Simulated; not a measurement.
# Co_B in BP (F-43m), charge 0

Aim: the structure, spin and electronic states of Co_B in BP (F-43m) with charge 0. The model is a cell of 54 host atoms with 1 B taken out and 1 Co put in.

Main program and level: unnamed code; plane-wave PAW DFT, r2SCAN; relaxation and single points of a defect supercell.

## (1) Set-up

The cell holds 54 atoms: 26 B, 27 P and 1 Co. Its edges and angles: a = 9.623 Å, b = 9.623 Å, c = 9.623 Å, α = 60.0°, β = 60.0°, γ = 60.0°. It derives from BP (space group F-43m). Nearest the centre at fractional (0.667, 0.333, 0.667): Co47 at 0.00 Å, P22 at 1.96 Å, P40 at 1.96 Å, P24 at 1.96 Å, P28 at 1.96 Å, B41 at 3.21 Å, B35 at 3.21 Å, B29 at 3.21 Å.

Known beforehand: the electronic dielectric constant, 9.31, and the static one, 9.42, computed on the host (DFPT, PBEsol, on the r2SCAN cell), and a cell off the functional's own equilibrium shifts the ionic part.

The cell's shortest repeat is 9.6 Å.

Spin is on, and the cell's moment is fixed at 2 μB.

## (2) Relaxing the atoms, r2SCAN

Random displacements of about 0.05 Å break the site symmetry at the start, so that the relaxation can reach a distorted minimum if there is one. Forces are taken on a 2×2×2 shifted mesh. The moment is locked at 2 μB to get this spin state; other moments, where tried, are runs of their own.

File q0_M2.relax/input.yaml:

```yaml
crystal:
  lattice:
    - [0.0, 6.80455623, 6.80455623]
    - [6.80455623, 0.0, 6.80455623]
    - [6.80455623, 6.80455623, 0.0]
  atoms:
    - { symbol: B, position: [0.0, 0.0, 0.0] }
    - { symbol: P, position: [0.25, 0.25, 0.25] }
    - { symbol: B, position: [0.0, 0.0, 0.33333333] }
    - { symbol: P, position: [0.25, 0.25, 0.58333333] }
    - { symbol: B, position: [0.0, 0.0, 0.66666667] }
    - { symbol: P, position: [0.25, 0.25, 0.91666667] }
    - { symbol: B, position: [0.0, 0.33333333, 0.0] }
    - { symbol: P, position: [0.25, 0.58333333, 0.25] }
    - { symbol: B, position: [0.0, 0.33333333, 0.33333333] }
    - { symbol: P, position: [0.25, 0.58333333, 0.58333333] }
    - { symbol: B, position: [0.0, 0.33333333, 0.66666667] }
    - { symbol: P, position: [0.25, 0.58333333, 0.91666667] }
    - { symbol: B, position: [0.0, 0.66666667, 0.0] }
    - { symbol: P, position: [0.25, 0.91666667, 0.25] }
    - { symbol: B, position: [0.0, 0.66666667, 0.33333333] }
    - { symbol: P, position: [0.25, 0.91666667, 0.58333333] }
    - { symbol: B, position: [0.0, 0.66666667, 0.66666667] }
    - { symbol: P, position: [0.25, 0.91666667, 0.91666667] }
    - { symbol: B, position: [0.33333333, 0.0, 0.0] }
    - { symbol: P, position: [0.58333333, 0.25, 0.25] }
    - { symbol: B, position: [0.33333333, 0.0, 0.33333333] }
    - { symbol: P, position: [0.58333333, 0.25, 0.58333333] }
    - { symbol: B, position: [0.33333333, 0.0, 0.66666667] }
    - { symbol: P, position: [0.58333333, 0.25, 0.91666667] }
    - { symbol: B, position: [0.33333333, 0.33333333, 0.0] }
    - { symbol: P, position: [0.58333333, 0.58333333, 0.25] }
    - { symbol: B, position: [0.33333333, 0.33333333, 0.33333333] }
    - { symbol: P, position: [0.58333333, 0.58333333, 0.58333333] }
    - { symbol: B, position: [0.33333333, 0.33333333, 0.66666667] }
    - { symbol: P, position: [0.58333333, 0.58333333, 0.91666667] }
    - { symbol: B, position: [0.33333333, 0.66666667, 0.0] }
    - { symbol: P, position: [0.58333333, 0.91666667, 0.25] }
    - { symbol: B, position: [0.33333333, 0.66666667, 0.33333333] }
    - { symbol: P, position: [0.58333333, 0.91666667, 0.58333333] }
    - { symbol: B, position: [0.33333333, 0.66666667, 0.66666667] }
    - { symbol: P, position: [0.58333333, 0.91666667, 0.91666667] }
    - { symbol: B, position: [0.66666667, 0.0, 0.0] }
    - { symbol: P, position: [0.91666667, 0.25, 0.25] }
    - { symbol: B, position: [0.66666667, 0.0, 0.33333333] }
    - { symbol: P, position: [0.91666667, 0.25, 0.58333333] }
    - { symbol: B, position: [0.66666667, 0.0, 0.66666667] }
    - { symbol: P, position: [0.91666667, 0.25, 0.91666667] }
    - { symbol: B, position: [0.66666667, 0.33333333, 0.0] }
    - { symbol: P, position: [0.91666667, 0.58333333, 0.25] }
    - { symbol: B, position: [0.66666667, 0.33333333, 0.33333333] }
    - { symbol: P, position: [0.91666667, 0.58333333, 0.58333333] }
    - { symbol: Co, position: [0.66666667, 0.33333333, 0.66666667], spin: 2.0 }
    - { symbol: P, position: [0.91666667, 0.58333333, 0.91666667] }
    - { symbol: B, position: [0.66666667, 0.66666667, 0.0] }
    - { symbol: P, position: [0.91666667, 0.91666667, 0.25] }
    - { symbol: B, position: [0.66666667, 0.66666667, 0.33333333] }
    - { symbol: P, position: [0.91666667, 0.91666667, 0.58333333] }
    - { symbol: B, position: [0.66666667, 0.66666667, 0.66666667] }
    - { symbol: P, position: [0.91666667, 0.91666667, 0.91666667] }
  host:
    repeats: [3, 3, 3]
    atoms:
      - { symbol: B, position: [0.0, 0.0, 0.0] }
      - { symbol: P, position: [0.75, 0.75, 0.75] }
basis:
  ecutwfc: 500
  xc_grid: 2
hamiltonian:
  xc: r2scan
  pseudopotentials: { kind: paw, paw: { folder: soft_1 } }
kpoints:
  mp_grid: { grid: [2, 2, 2], shift: [0.5, 0.5, 0.5] }
magnetization:
  spin_polarized: true
  initial_magnetization: 2
  spin_locking: { lock_magnetization: hard }
scf:
  occupations: { method: fixed }
  max_iter: 80
output:
  forces: true
  charged_corrections:
    epsilon: 9.31
    static_epsilon: 9.42
    defect_position: [0.666667, 0.333333, 0.666667]
relax:
  f_tol: 0.02
  max_steps: 80
  random_displacement: { amplitude: 0.05, seed: 3928 }
checkpoint:
  write: "../q0_M2.relax.run"
  compress: false
  write_wavefunctions: true
  write_every: 100000
```

Started as:

```bash
$ dft run input.yaml --threads 4 --pin off --max-ram 7536MiB --backend cpu --events-out ev --progress --plain --runs-dir out
```

Numbers of over 12 decimals in the logs are rounded to 6 here.

Output:

```text
[... repeated set-up lines and file paths are left out, and long positions are rounded to six places ...]
Warning: This run holds its total moment fixed (magnetization.spin_locking.lock_magnetization: hard) and mixes its density by anderson or broyden (scf.mixing.algorithm, typed or taken by auto). [...]
Engine: dft, aarch64-unknown-linux-gnu
Pseudopotentials: kind: paw
Pseudopotential: B, paw, valence charge 3, recommended cutoff 500 eV (meta_gga), soft_1/B.paw
Pseudopotential: P, paw, valence charge 5, recommended cutoff 500 eV (meta_gga), soft_1/P.paw
Pseudopotential: Co, paw, valence charge 17, recommended cutoff 500 eV (meta_gga), soft_1/Co.paw
Functional definition: r2SCAN
  parameter k0 = 0.174
  parameter k1 = 0.065
  parameter a1 = 4.9479
  exchange = r2scan_x(k0 = k0, k1 = k1, a1 = a1)
  correlation = r2scan_c
Crystal: 54 atoms, lattice volume = 630.129 Å³
Basis set: ecut = 500 eV, 16049 PW (Γ), exchange–correlation on 144×144×144 points (8 copies of the dense FFT grid, shifted against one another)
Bands: 170, of which v1, the nominal top of the filled ones, is band 115 counted from 1 (114 counted from 0)
Symmetry: 1 space group operations
k-points: 4 of 8 (time reversal used)
Non-local potential: B, projectors of the file, l = 0: 2, l = 1: 2, l = 2: 1
Non-local potential: P, projectors of the file, l = 0: 2, l = 1: 2, l = 2: 1
Non-local potential: Co, projectors of the file, l = 0: 3, l = 1: 2, l = 2: 3, l = 3: 1
PAW form: soft (Blöchl's): semilocal exchange-correlation on the pseudo side does not see the compensation charge
PAW frozen core: B, regenerated for the run's functional (the file was generated under x = pbe(κ = 0.804, μ = 0.219515), c = pbe(β = 0.066725))
PAW frozen core: P, regenerated for the run's functional (the file was generated under x = pbe(κ = 0.804, μ = 0.219515), c = pbe(β = 0.066725))
PAW frozen core: Co, regenerated for the run's functional (the file was generated under x = pbe(κ = 0.804, μ = 0.219515), c = pbe(β = 0.066725))
PAW one-centre angular grid: B, 302 points (default); XC on 223 of its mesh's 2233 points in the sphere
PAW one-centre angular grid: P, 302 points (default); XC on 160 Gauss nodes
PAW one-centre angular grid: Co, 590 points (default); XC on 160 Gauss nodes
Initial density: superposition of atomic densities (chi_scale 0.1, normalization cell)
Starting moments: Σ|m| = 2 μB on 1 of 54 sites
Initial wavefunctions: pseudopotential atomic-orbital guess
Functional: x = r2scan, c = r2scan; τ floored in thin density (d = 2e-4 eV/Å³)
SCF iter   1: F=—  HF=-29730.723724 eV  |F-HF|=—  |Δ(HF+E_count)|=         —  Δρ=5.54e-2 (↑4.19e-2 ↓5.54e-2)  dr2=5.70e1  dr2_τ=1.41e0  dr2_m=1.83e0  M=2.000 μB ∫|m|=2.025 μB  β_m=1.20  ethr=3.10e-3  ⟨swp⟩=5.5  Hψ=5040  notcnv=0  defer=410
preconditioner: auto → Resta (q_TF=auto, 2.306 Å⁻¹)  ε∞=4.6  [insulator: Δε(μ)=0.134 eV  Ē_g=11.622 eV  n_scr=136 (ndim 8)  ℏωp=22.0 eV  f_vac=0.000  ε∞_Penn≈4.6]
spin=Collinear: Resta preconditioning applied to the charge; magnetization (m = ρ↑ − ρ↓) channel mixes plain (no charge-response kernel on spin).
SCF iter   2: F=—  HF=-29723.929166 eV  |F-HF|=—  |Δ(HF+E_count)|=    6.79e0  Δρ=3.95e-2 (↑3.08e-2 ↓3.95e-2)  dr2=2.70e1  dr2_τ=7.28e-2  dr2_m=4.48e-1  M=2.000 μB ∫|m|=2.176 μB  β_m=1.20  ethr=3.10e-3  ⟨swp⟩=4.6  Hψ=2476  notcnv=0  defer=418  κ⁻¹=1.0e0(r=1)
SCF iter   3: F=—  HF=-29722.976018 eV  |F-HF|=—  |Δ(HF+E_count)|=   9.53e-1  Δρ=2.93e-2 (↑2.34e-2 ↓2.93e-2)  dr2=1.71e1  dr2_τ=3.35e-2  dr2_m=1.94e-1  M=2.000 μB ∫|m|=2.127 μB  β_m=1.20  ethr=3.10e-3  ⟨swp⟩=4.1  Hψ=2376  notcnv=0  defer=390  κ⁻¹=1.2e-1(r=2)
SCF iter   4: F=—  HF=-29721.067081 eV  |F-HF|=—  |Δ(HF+E_count)|=    1.91e0  Δρ=8.45e-3 (↑8.45e-3 ↓7.64e-3)  dr2=1.41e0  dr2_τ=5.85e-3  dr2_m=2.24e-2  M=2.000 μB ∫|m|=2.172 μB  β_m=1.20  ethr=3.10e-3  ⟨swp⟩=3.0  Hψ=1871  notcnv=0  defer=397  κ⁻¹=1.6e-2(r=3)
SCF iter   5: F=—  HF=-29721.048729 eV  |F-HF|=—  |Δ(HF+E_count)|=   1.84e-2  Δρ=4.37e-3 (↑4.37e-3 ↓4.34e-3)  dr2=5.16e-1  dr2_τ=1.36e-3  dr2_m=4.83e-4  M=2.000 μB ∫|m|=2.143 μB  β_m=1.20  ethr=6.14e-4  ⟨swp⟩=2.0  Hψ=1283  notcnv=0  defer=419  κ⁻¹=2.4e-3(r=4)
SCF iter   6: F=—  HF=-29721.052812 eV  |F-HF|=—  |Δ(HF+E_count)|=   4.08e-3  Δρ=1.25e-3 (↑1.25e-3 ↓1.13e-3)  dr2=2.87e-2  dr2_τ=3.32e-4  dr2_m=3.71e-4  M=2.000 μB ∫|m|=2.123 μB  β_m=1.20  ethr=2.24e-4  ⟨swp⟩=3.0  Hψ=1944  notcnv=0  defer=422  κ⁻¹=5.3e-4(r=5)
SCF iter   7: F=—  HF=-29721.060253 eV  |F-HF|=—  |Δ(HF+E_count)|=   7.44e-3  Δρ=8.02e-4 (↑7.51e-4 ↓8.02e-4)  dr2=9.04e-3  dr2_τ=1.95e-4  dr2_m=3.10e-5  M=2.000 μB ∫|m|=2.126 μB  β_m=1.20  ethr=1.25e-5  ⟨swp⟩=3.5  Hψ=1918  notcnv=0  defer=424  κ⁻¹=1.7e-5(r=6)
SCF iter   8: F=—  HF=-29721.064800 eV  |F-HF|=—  |Δ(HF+E_count)|=   4.55e-3  Δρ=2.80e-4 (↑2.35e-4 ↓2.80e-4)  dr2=6.35e-4  dr2_τ=1.58e-5  dr2_m=1.13e-4  M=2.000 μB ∫|m|=2.131 μB  β_m=1.20  ethr=3.93e-6  ⟨swp⟩=2.2  Hψ=2104  notcnv=0  defer=424  κ⁻¹=2.9e-6(r=7)
SCF iter   9: F=—  HF=-29721.065250 eV  |F-HF|=—  |Δ(HF+E_count)|=   4.50e-4  Δρ=1.29e-4 (↑9.20e-5 ↓1.29e-4)  dr2=3.32e-4  dr2_τ=8.89e-7  dr2_m=4.39e-6  M=2.000 μB ∫|m|=2.127 μB  β_m=1.20  ethr=2.76e-7  ⟨swp⟩=2.5  Hψ=1743  notcnv=0  defer=424  κ⁻¹=1.0e-6(r=8)
SCF iter  10: F=—  HF=-29721.065329 eV  |F-HF|=—  |Δ(HF+E_count)|=   7.91e-5  Δρ=4.29e-5 (↑2.53e-5 ↓4.29e-5)  dr2=3.10e-5  dr2_τ=2.20e-7  dr2_m=1.25e-6  M=2.000 μB ∫|m|=2.124 μB  β_m=1.20  ethr=1.44e-7  ⟨swp⟩=2.2  Hψ=1672  notcnv=0  defer=424  κ⁻¹=4.6e-7(r=8)
SCF iter  11: F=—  HF=-29721.065341 eV  |F-HF|=—  |Δ(HF+E_count)|=   1.19e-5  Δρ=3.23e-5 (↑1.45e-5 ↓3.23e-5)  dr2=1.28e-5  dr2_τ=9.89e-8  dr2_m=6.34e-7  M=2.000 μB ∫|m|=2.125 μB  β_m=1.20  ethr=4.35e-9  ⟨swp⟩=4.6  Hψ=4162  notcnv=0  κ⁻¹=8.2e-8(r=8)
SCF iter  12: F=-29721.065346 eV  HF=-29721.065344 eV  |F-HF|=1.83e-6  |Δ(HF+E_count)|=   2.92e-6  Δρ=1.66e-5 (↑5.18e-6 ↓1.66e-5)  dr2=2.46e-6  dr2_τ=4.20e-8  dr2_m=3.16e-7  M=2.000 μB ∫|m|=2.125 μB  ethr=4.35e-9  ⟨swp⟩=3.8  Hψ=3409  notcnv=0
SCF 1 converged in 12 iterations: F = -29721.065346 eV  dr2 = 2.46e-6
  greatest PAW one-centre occupation: 1.002 electrons in one spin orbital (limit 2), on the Co atom at site 46 (counted from 0), in its partial waves of l = 1
relax step   1: F+E_penalty+E_count = -29721.06534596 eV  Δ(F+E_penalty+E_count) = +0.000e0 eV  max|allowed force component| = 2.404e0 eV/Å  Δτ_max = 0.0000 Å  (12 SCF iters, dr2 threshold 1.00e-5 eV, accepted)
[... the SCF cycles and remarks between the steps are left out from here to the last step ...]
[...]
SCF iter   2: F=—  HF=-29722.873578 eV  |F-HF|=—  |Δ(HF+E_count)|=   4.70e-2  Δρ=7.97e-4 (↑7.97e-4 ↓6.17e-4)  dr2=5.72e-3  dr2_τ=2.63e-5  dr2_m=3.43e-4  M=2.000 μB ∫|m|=2.207 μB  β_m=1.20  ethr=4.38e-6  ⟨swp⟩=3.0  Hψ=2386  notcnv=0  defer=424  κ⁻¹=1.0e0(r=1)
SCF iter   3: F=—  HF=-29722.874135 eV  |F-HF|=—  |Δ(HF+E_count)|=   5.58e-4  Δρ=5.03e-4 (↑4.86e-4 ↓5.03e-4)  dr2=3.03e-3  dr2_τ=2.06e-5  dr2_m=1.41e-5  M=2.000 μB ∫|m|=2.206 μB  β_m=1.20  ethr=2.49e-6  ⟨swp⟩=2.0  Hψ=1475  notcnv=0  defer=423  κ⁻¹=5.2e-2(r=2)
SCF iter   4: F=—  HF=-29722.874681 eV  |F-HF|=—  |Δ(HF+E_count)|=   5.45e-4  Δρ=3.56e-4 (↑2.69e-4 ↓3.56e-4)  dr2=1.51e-3  dr2_τ=7.68e-6  dr2_m=2.94e-5  M=2.000 μB ∫|m|=2.207 μB  β_m=1.20  ethr=1.32e-6  ⟨swp⟩=2.0  Hψ=1907  notcnv=0  defer=423  κ⁻¹=5.1e-2(r=3)
SCF iter   5: F=—  HF=-29722.874831 eV  |F-HF|=—  |Δ(HF+E_count)|=   1.50e-4  Δρ=1.17e-4 (↑9.64e-5 ↓1.17e-4)  dr2=1.80e-4  dr2_τ=1.37e-6  dr2_m=6.00e-6  M=2.000 μB ∫|m|=2.207 μB  β_m=1.20  ethr=6.57e-7  ⟨swp⟩=2.0  Hψ=1907  notcnv=0  defer=423  κ⁻¹=6.6e-3(r=4)
SCF iter   6: F=—  HF=-29722.874888 eV  |F-HF|=—  |Δ(HF+E_count)|=   5.74e-5  Δρ=5.48e-5 (↑5.42e-5 ↓5.48e-5)  dr2=6.04e-5  dr2_τ=2.31e-7  dr2_m=4.73e-7  M=2.000 μB ∫|m|=2.207 μB  β_m=1.20  ethr=7.85e-8  ⟨swp⟩=2.0  Hψ=1539  notcnv=0  defer=422  κ⁻¹=8.7e-4(r=5)
SCF iter   7: F=—  HF=-29722.874684 eV  |F-HF|=—  |Δ(HF+E_count)|=   2.04e-4  Δρ=1.84e-5 (↑1.84e-5 ↓1.74e-5)  dr2=4.94e-6  dr2_τ=4.33e-8  dr2_m=3.26e-7  M=2.000 μB ∫|m|=2.207 μB  β_m=1.20  ethr=2.63e-8  ⟨swp⟩=2.2  Hψ=1986  notcnv=0  defer=422  κ⁻¹=1.3e-4(r=6)
SCF iter   8: F=—  HF=-29722.874687 eV  |F-HF|=—  |Δ(HF+E_count)|=   3.78e-6  Δρ=9.17e-6 (↑8.74e-6 ↓9.17e-6)  dr2=1.43e-6  dr2_τ=9.74e-9  dr2_m=2.11e-8  M=2.000 μB ∫|m|=2.207 μB  β_m=1.20  ethr=2.15e-9  ⟨swp⟩=2.8  Hψ=1905  notcnv=0  defer=422  κ⁻¹=1.8e-5(r=7)
SCF iter   9: F=—  HF=-29722.874688 eV  |F-HF|=—  |Δ(HF+E_count)|=   9.58e-7  Δρ=4.60e-6 (↑4.60e-6 ↓4.38e-6)  dr2=3.49e-7  dr2_τ=2.25e-9  dr2_m=5.00e-9  M=2.000 μB ∫|m|=2.207 μB  β_m=1.20  ethr=6.20e-10  ⟨swp⟩=2.2  Hψ=1897  notcnv=0  defer=422  κ⁻¹=4.8e-6(r=8)
SCF iter  10: F=-29722.874689 eV  HF=-29722.874689 eV  |F-HF|=6.21e-8  |Δ(HF+E_count)|=   2.66e-7  Δρ=1.99e-6 (↑1.63e-6 ↓1.99e-6)  dr2=4.85e-8  dr2_τ=4.36e-10  dr2_m=2.08e-9  M=2.000 μB ∫|m|=2.208 μB  ethr=4.35e-11  ⟨swp⟩=5.0  Hψ=4304  notcnv=0
SCF 5 converged in 10 iterations: F = -29722.874689 eV  dr2 = 4.85e-8
relax step   5: F+E_penalty+E_count = -29722.87468865 eV  Δ(F+E_penalty+E_count) = -9.649e-3 eV  max|allowed force component| = 1.085e-2 eV/Å  Δτ_max = 0.0269 Å  (10 SCF iters, accepted)
NSCF: frozen V_eff on 4 k-points
the band table was solved once a step of the walk had ended and its energy, with any forces and stress, was formed, with the checks that follow a solve (8028 applications of the Hamiltonian). They found nothing against the state; [...]
iter 1 solved again at ethr=2.12e-11 eV; its pass at ethr=3.10e-3 eV (dr2=4.88e-8 eV) is discarded
SCF iter   1: F=—  HF=-29722.874689 eV  |F-HF|=—  |Δ(HF+E_count)|=         —  Δρ=1.99e-6 (↑1.63e-6 ↓1.99e-6)  dr2=4.85e-8  dr2_τ=4.36e-10  dr2_m=2.07e-9  M=2.000 μB ∫|m|=2.208 μB  β_m=1.20  ethr=2.12e-11  ⟨swp⟩=1.0  Hψ=3792  notcnv=0
SCF iter   2: F=-29722.874689 eV  HF=-29722.874689 eV  |F-HF|=3.76e-8  |Δ(HF+E_count)|=   3.83e-8  Δρ=1.41e-6 (↑1.33e-6 ↓1.41e-6)  dr2=2.91e-8  dr2_τ=2.06e-10  dr2_m=4.35e-10  M=2.000 μB ∫|m|=2.208 μB  ethr=2.11e-11  ⟨swp⟩=3.9  Hψ=3267  notcnv=0
SCF 6 converged in 2 iterations: F = -29722.874689 eV  dr2 = 2.91e-8
NSCF: frozen V_eff on 4 k-points
the band table was solved once a step of the walk had ended and its energy, with any forces and stress, was formed, with the checks that follow a solve (5047 applications of the Hamiltonian). They found nothing against the state; [...]
SCF converged after 2 iterations
Stability not checked: this state was not tested for a lower state beside it, because the mixer in use, unlike msr1, does not test its closes by its own steps (another_mixer; see scf.mixing.algorithm and scf.lower_state_search)
Magnetization: 2.0000 μB (116.0000 up, 114.0000 down)
Absolute magnetization: 2.2111 μB (∫|ρ↑−ρ↓|, with the PAW one-centre terms)
Spin contamination: 0.0914 ħ² per cell (⟨S²⟩ above its minimum at these occupations)
Per-site moments (μB) at R_I (Å): [(0.000321725, 0.809218), (0.00541286, 0.803447), (-0.00033966, 0.809427), [... 51 left out ...]
Free energy (F): -29722.874689 eV
Harris-Foulkes:  -29722.874689 eV  (|F-HF|=3.76e-8)
Internal energy: -29722.874689 eV  (E = F + TS)
E sigma→0 (E₀):  -29722.874689 eV
Fermi energy:    10.301072 (↑ 10.335211, ↓ 8.976131) eV
--- Per-component energies (eV) ---
  E_band       = 127.528568
  E_kinetic    = 3516.282910
  E_local      = -6641.746219  (includes V_loc(G=0)·N_el)
  E_nonlocal   = 1484.823027
  E_hartree    = 2763.080349
  E_xc         = -2799.756354
  E_vxc        = -3036.760782  (∫ρ·V_xc dr)
  E_paw        = -18940.748527  (= ΣΔE_a)
  E_vpaw       = -862.861407  (= ΣTr[D̂ρ^β])
  E_aug_tail   = -0.000069  (compensation charges beyond the density's cutoff)
  E_vtau       = 141.635924  (kinetic-family band-sum trace: ∫τ·v_τ [+ j·A + Jᵃ·Aᵃ] dr)
  E_ewald      = -9101.582363
  E_core_change = -3.227444  (= ΣΔE_core)
  E_smearing   = -0.000000  (= −TS)
  E_closure    = -0.000000  (closes the sum)
  Σ components = -29722.874689   (vs F -29722.874689, Δ=0.00e0)
--- Forces (eV/Å), atoms counted from 1 ---
  atom   1  B     -0.00138760    -0.00044012     0.00121407
  atom   2  P     -0.00064658     0.00841778    -0.00379610
  [... 19 atoms left out ...]
  atom  22  P     -0.00201990     0.00546510     0.00812790
  [... 1 atom left out ...]
  atom  24  P     -0.00510552     0.00745929     0.00978752
  atom  25  B      0.00356824    -0.01073553     0.00144376
  [... 2 atoms left out ...]
  atom  28  P      0.00363128     0.00071744    -0.00156196
  atom  29  B      0.00469598    -0.00519267    -0.00333000
  [... 5 atoms left out ...]
  atom  35  B      0.00094511     0.00087589    -0.00203143
  [... 4 atoms left out ...]
  atom  40  P      0.00129633    -0.00111272    -0.00779734
  atom  41  B     -0.00237933     0.00038463    -0.00076798
  [... 3 atoms left out ...]
  atom  45  B     -0.00249036    -0.00273426    -0.00301390
  [... 1 atom left out ...]
  atom  47  Co    -0.00374915    -0.00602752    -0.00488213
  [... 7 atoms left out ...]
  max |Σ_I F_I| component: 7.61e-3 eV/Å
--- Band table (eV; the first three rows and the last of 8) ---
  k-point 0 ↑: bands = ["-89.6433", "-51.5761", "-51.5398", "-51.5197", [... 162 left out ...] "15.7633", "15.8303", "16.0271", "16.0320"]
  k-point 1 ↑: bands = ["-89.6433", "-51.5761", "-51.5398", "-51.5197", [... 162 left out ...] "15.8210", "15.8296", "16.0290", "16.0450"]
  [... further k-points left out ...]
--- Relaxed structure (5 steps of the walk, 4 accepted, 0 SCFs on fresh bases) ---
  F+E_penalty+E_count = -29722.87468865 eV   max|allowed force component| = 1.085e-2 eV/Å
  atoms:
    - { symbol: B, position: [-0.001822, 0.000975, 5.206276040986698e-5] }
    - { symbol: P, position: [0.248412, 0.250617, 0.249843] }
    [... 19 atoms left out ...]
    - { symbol: P, position: [0.574327, 0.243804, 0.576493] }
    [... 1 atom left out ...]
    - { symbol: P, position: [0.576045, 0.248695, 0.931279] }
    - { symbol: B, position: [0.329539, 0.334575, 0.001500] }
    [... 2 atoms left out ...]
    - { symbol: P, position: [0.576974, 0.597681, 0.581267] }
    - { symbol: B, position: [0.328496, 0.333622, 0.666442] }
    [... 5 atoms left out ...]
    - { symbol: B, position: [0.330059, 0.668157, 0.667404] }
    [... 4 atoms left out ...]
    - { symbol: P, position: [0.932057, 0.246363, 0.578111] }
    - { symbol: B, position: [0.664793, -0.002722, 0.666429] }
    [... 3 atoms left out ...]
    - { symbol: B, position: [0.664808, 0.333623, 0.330118] }
    [... 1 atom left out ...]
    - { symbol: Co, position: [0.665556, 0.330646, 0.664444] }
    [... 7 atoms left out ...]
```

It took 6.5 min on 4 threads of Arm Neoverse V1, shared host; peak memory 3.7 GiB.

(Part 1 of 2 ends here.)

[Logs are printed without paths, hosts, clocks, repeated set-up lines and the standing remarks that a program may print on its own settings, such as how far it seeks lower states.]

[Hosts, paths, dates, database ids (printed as entryN), source tags and the programs' standing remarks are cut or masked in the printed files.]

[A defect's name tells the site on which it was built; relaxed atoms can leave that site.]

[For some hosts the program warned that the k-mesh of the response run may be too coarse for force constants and the static dielectric constant; such warnings are not shown here.]
